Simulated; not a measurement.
# Al2O3 (R-3c): K_Al, q = −2, part 2 of 2

How does the lattice of Al2O3 (R-3c) respond to K_Al at charge −2, and which states lie at the filling edge? The model is a cell of 80 host atoms with 1 Al taken out and 1 K put in.

Plane-wave PAW DFT, PBEsol; relaxation and single points of a defect supercell at fixed charge in a uniform background.

So far: Set-up; Relaxation, PBEsol.

## 3. Levels and charges at this geometry

Level of this step: plane-wave PAW DFT, PBEsol; single point of a charged defect supercell on the structure relaxed with PBEsol; PAW set soft_1.

The relaxed structure is kept and the sampling changed to a 2×2×2 shifted mesh. This run also reports how far each state near the gap is spread.

The sampling is now a 2×2×2 shifted mesh.

Input file qm2.point/input.yaml:

```yaml
crystal:
  checkpoint: "../qm2.relax.run"
  host: checkpoint
total_charge: -2
basis:
  ecutwfc: 420
  xc_grid: 2
hamiltonian:
  xc: pbesol
  pseudopotentials: { kind: paw, paw: { folder: soft_1 }, xc_functional: pbe }
kpoints:
  mp_grid: { grid: [2, 2, 2], shift: [0.5, 0.5, 0.5] }
scf:
  occupations: { method: fermi_dirac, width: 0.01 }
  max_iter: 60
output:
  forces: true
  eigenvalues: true
  charged_corrections:
    epsilon: [3.29, 3.29, 3.26]
    static_epsilon: [9.66, 9.66, 11.75]
    defect_position: [0.426023, 0.426023, 0.426023]
  eigenstates: { localisation: true }
  populations: true
checkpoint:
  read: "../qm2.relax.run"
  write: "../qm2.point.run"
  compress: false
  write_wavefunctions: false
  write_every: 100000
```

Launch:

```console
$ dft run input.yaml --threads 4 --pin off --max-ram 7536MiB --backend cpu --events-out ev --progress --plain --runs-dir out
```

Numbers of over 12 decimals in the logs are rounded to 6 here.

What it wrote:

```text
[...]
Warning: the atoms were moved onto the symmetric positions of the space group found under crystal.symmetry.tolerance 1.0e-5 (fractional; [...]
Warning: checkpoint.read: the run can stay near the saved state's solution: 40 site(s) moved relative to the saved geometry (max |Δs| = 5.675e-6 fractional); [...]
crystal.checkpoint: the structure is that of <dir>, a `relax` run, at its step 7: its result, under pbesol at a charge of -2 e; 80 atoms read, 0 with a starting moment; crystal.structure_sha256 for this input is
[...]
Crystal: 80 atoms, lattice volume = 684.717 Å³
Basis set: ecut = 420 eV, 13355 PW (Γ), exchange–correlation on 144×144×144 points (8 copies of the dense FFT grid, shifted against one another)
Bands: 276, of which v1, the nominal top of the filled ones, is band 196 counted from 1 (195 counted from 0)
Symmetry: 3 space group operations
[...]
k-points: 2 of 8 (time reversal used)
[...]
iter 1 solved again at ethr=1.66e-7 eV; its pass at ethr=3.10e-3 eV (dr2=6.51e-4 eV) is discarded
[...]
SCF iter   6: F=-44794.772803 eV  HF=-44794.772803 eV  |F-HF|=2.27e-9  |Δ(HF+E_count)|=   5.79e-8  Δρ=1.13e-6  dr2=6.88e-9  ethr=2.55e-11  ⟨swp⟩=2.0  Hψ=1756  notcnv=0
SCF 1 converged in 6 iterations: F = -44794.772803 eV  dr2 = 6.88e-9
[...]
SCF converged after 6 iterations
Free energy (F): -44794.772803 eV
[...]
Internal energy: -44794.772803 eV  (E = F + TS)
E sigma→0 (E₀):  -44794.772803 eV
Fermi energy:    11.372521 eV
[...]
--- Forces (eV/Å), atoms counted from 1 ---
  atom   1  Al    -0.00000000    -0.00000000     0.00279647
  atom   2  K     -0.00000000    -0.00000000     0.01858856
  [... 15 atoms left out ...]
  atom  18  O     -0.00376136     0.00387403     0.00733992
  [... 1 atom left out ...]
  atom  20  O     -0.01223870     0.01057097    -0.02273817
  [... 4 atoms left out ...]
  atom  25  O      0.00523569     0.00132042     0.00733992
  atom  26  O      0.01527408     0.00531354    -0.02273817
  [... 20 atoms left out ...]
  atom  47  O     -0.00147433    -0.00519445     0.00733992
  [... 1 atom left out ...]
  atom  49  O     -0.00303538    -0.01588451    -0.02273817
  [... 3 atoms left out ...]
  atom  53  Al    -0.00294679     0.00094211     0.00710902
  [... 9 atoms left out ...]
  atom  63  Al     0.00065750    -0.00302305     0.00710902
  [... 17 atoms left out ...]
  max |Σ_I F_I| component: 3.76e-6 eV/Å
[...]
F Makov-Payne    = n/a  (the rows are of the electrons' constant alone; dft place-levels tells what screens the charge)
[...]
--- Band table (eV) ---
[...]
--- Löwdin populations: 80 sites ---
  site symbol       q [e]
     0     Al      1.7897
     1      K      8.0551
  [... 15 atoms left out ...]
    17      O      6.8378
  [... 1 atom left out ...]
    19      O      6.8828
  [... 4 atoms left out ...]
    24      O      6.8378
    25      O      6.8828
  [... 20 atoms left out ...]
    46      O      6.8378
  [... 1 atom left out ...]
    48      O      6.8828
  [... 3 atoms left out ...]
    52     Al      1.7734
  [... 9 atoms left out ...]
    62     Al      1.7734
  [... 17 atoms left out ...]
  spilling = 0.008246 (of n_electrons = 392.000000)
```

It took 38 s on 4 threads of Arm Neoverse V1, shared host; peak memory 2.1 GiB; 2.4 min of CPU time.

The column dr2 measures how far the density is from self-consistency, as an energy; F and HF (Harris–Foulkes) agree once it is small.

Under PBEsol at a 2×2×2 shifted mesh the largest force component on this structure is 0.02 eV/Å.

From eigenstates.tsv, first k-point; energies on the run's zero. The participation number counts the atoms that a state is spread over, of 80; bands count from 0.

```tsv
spin	band	energy (eV)	occupation	participation	largest share on	share
both	190	7.782	2.00	14.7	O18	0.13
both	191	7.798	2.00	8.9	O18	0.19
both	192	7.865	2.00	8.7	O18	0.19
both	193	8.110	2.00	10.9	O20	0.16
both	194	8.718	2.00	8.0	O20	0.18
both	195	8.740	2.00	8.3	O20	0.18
both	196	14.004	0.00	76.9	O38	0.02
both	197	15.468	0.00	76.9	O15	0.02
both	198	16.386	0.00	67.4	O38	0.02
both	199	16.565	0.00	60.5	O16	0.03
both	200	16.600	0.00	64.3	Al12	0.03
```

Under PBEsol at the first k-point of a 2×2×2 shifted mesh, the highest filled state is spread over 8 of 80 atoms, and the lowest empty one, 5.26 eV above it, is spread over 77 of 80 atoms.

Valence electrons by atom (Löwdin), nearest atoms first, with the excess over far atoms of the same element, which can also hold differences between inequivalent host sites (the log counts sites from 0):

```tsv
atom	distance from the centre (Å)	electrons	excess
K2	0.47	8.055	-
O18	2.13	6.838	0.055
O47	2.13	6.838	0.055
O25	2.13	6.838	0.055
O49	2.28	6.883	0.100
O20	2.28	6.883	0.100
O26	2.28	6.883	0.100
Al1	2.50	1.790	0.031
```

From the caveats of place-levels on the PBEsol run of this state at a 2×2×2 shifted mesh, each cut to its opening words:

- charge −2: it parts from the run at its places by a charge that spreads by about 2.2 Å along one vector (1.4 Å or more is wide), by its potential at epsilon [3.29, 3.29, [...]
- charge −2: its alignment with the host at atomic sites is doubtful: the mean over the far sites moves by -0.1053 eV from their farther parts to their nearer, more than [...]
- charge −2: its displacements don't fall off away from the defect: farther atoms stand 0.022 Å off the host's places

## 4. Summary of results

* charge: −2
* total moment: none, the run has no spin polarisation
* energy gained in the first finished relaxation of this state as set up: 12.06 eV, from the randomly displaced start
* largest displacement from the ideal sites: 0.47 Å
* neighbours of K2: O 2.15, O 2.15, O 2.15, O 2.47, O 2.47, O 2.47 Å
* move of K2 off its site: 0.47 Å
* highest filled state at the first k-point: spread over 8 of 80 atoms
* lowest empty state at the first k-point: 5.26 eV above it, spread over 77 of 80 atoms

What this shows: At charge −2 the cell relaxes by 12.06 eV from its start (a figure that depends in part on that start) in its first finished relaxation; after the last one (PBEsol) atoms stand up to 0.47 Å from the ideal sites; at the first k-point the highest filled state is spread over 8 of 80 atoms and the lowest empty one lies 5.26 eV above it. place-levels (PBEsol) holds charge −2 at 0 μB, and puts (−1/−2) at 1.64 eV above the valence top, with a gap of 6.04 eV. The energy fell by 12.061 eV from the randomly displaced start; against the sites as typed, K2 ends farthest off, by 0.47 Å, once the mean shift is taken out. Against a neutral run at the same places, place-levels reads the difference in charge as wide (2.21 Å where it is widest against the cell, wide from 1.36 Å); the carrier so read can be that of either run. Limits: PBEsol makes the gap too small and tends to spread out bound carriers.

[Logs are printed without paths, hosts, clocks, repeated set-up lines and the standing remarks that a program may print on its own settings, such as how far it seeks lower states.]

[Hosts, paths, dates, database ids (printed as entryN), source tags and the programs' standing remarks are cut or masked in the printed files.]

[A defect's name tells the site on which it was built; relaxed atoms can leave that site.]

[For some hosts the program warned that the k-mesh of the response run may be too coarse for force constants and the static dielectric constant; such warnings are not shown here.]
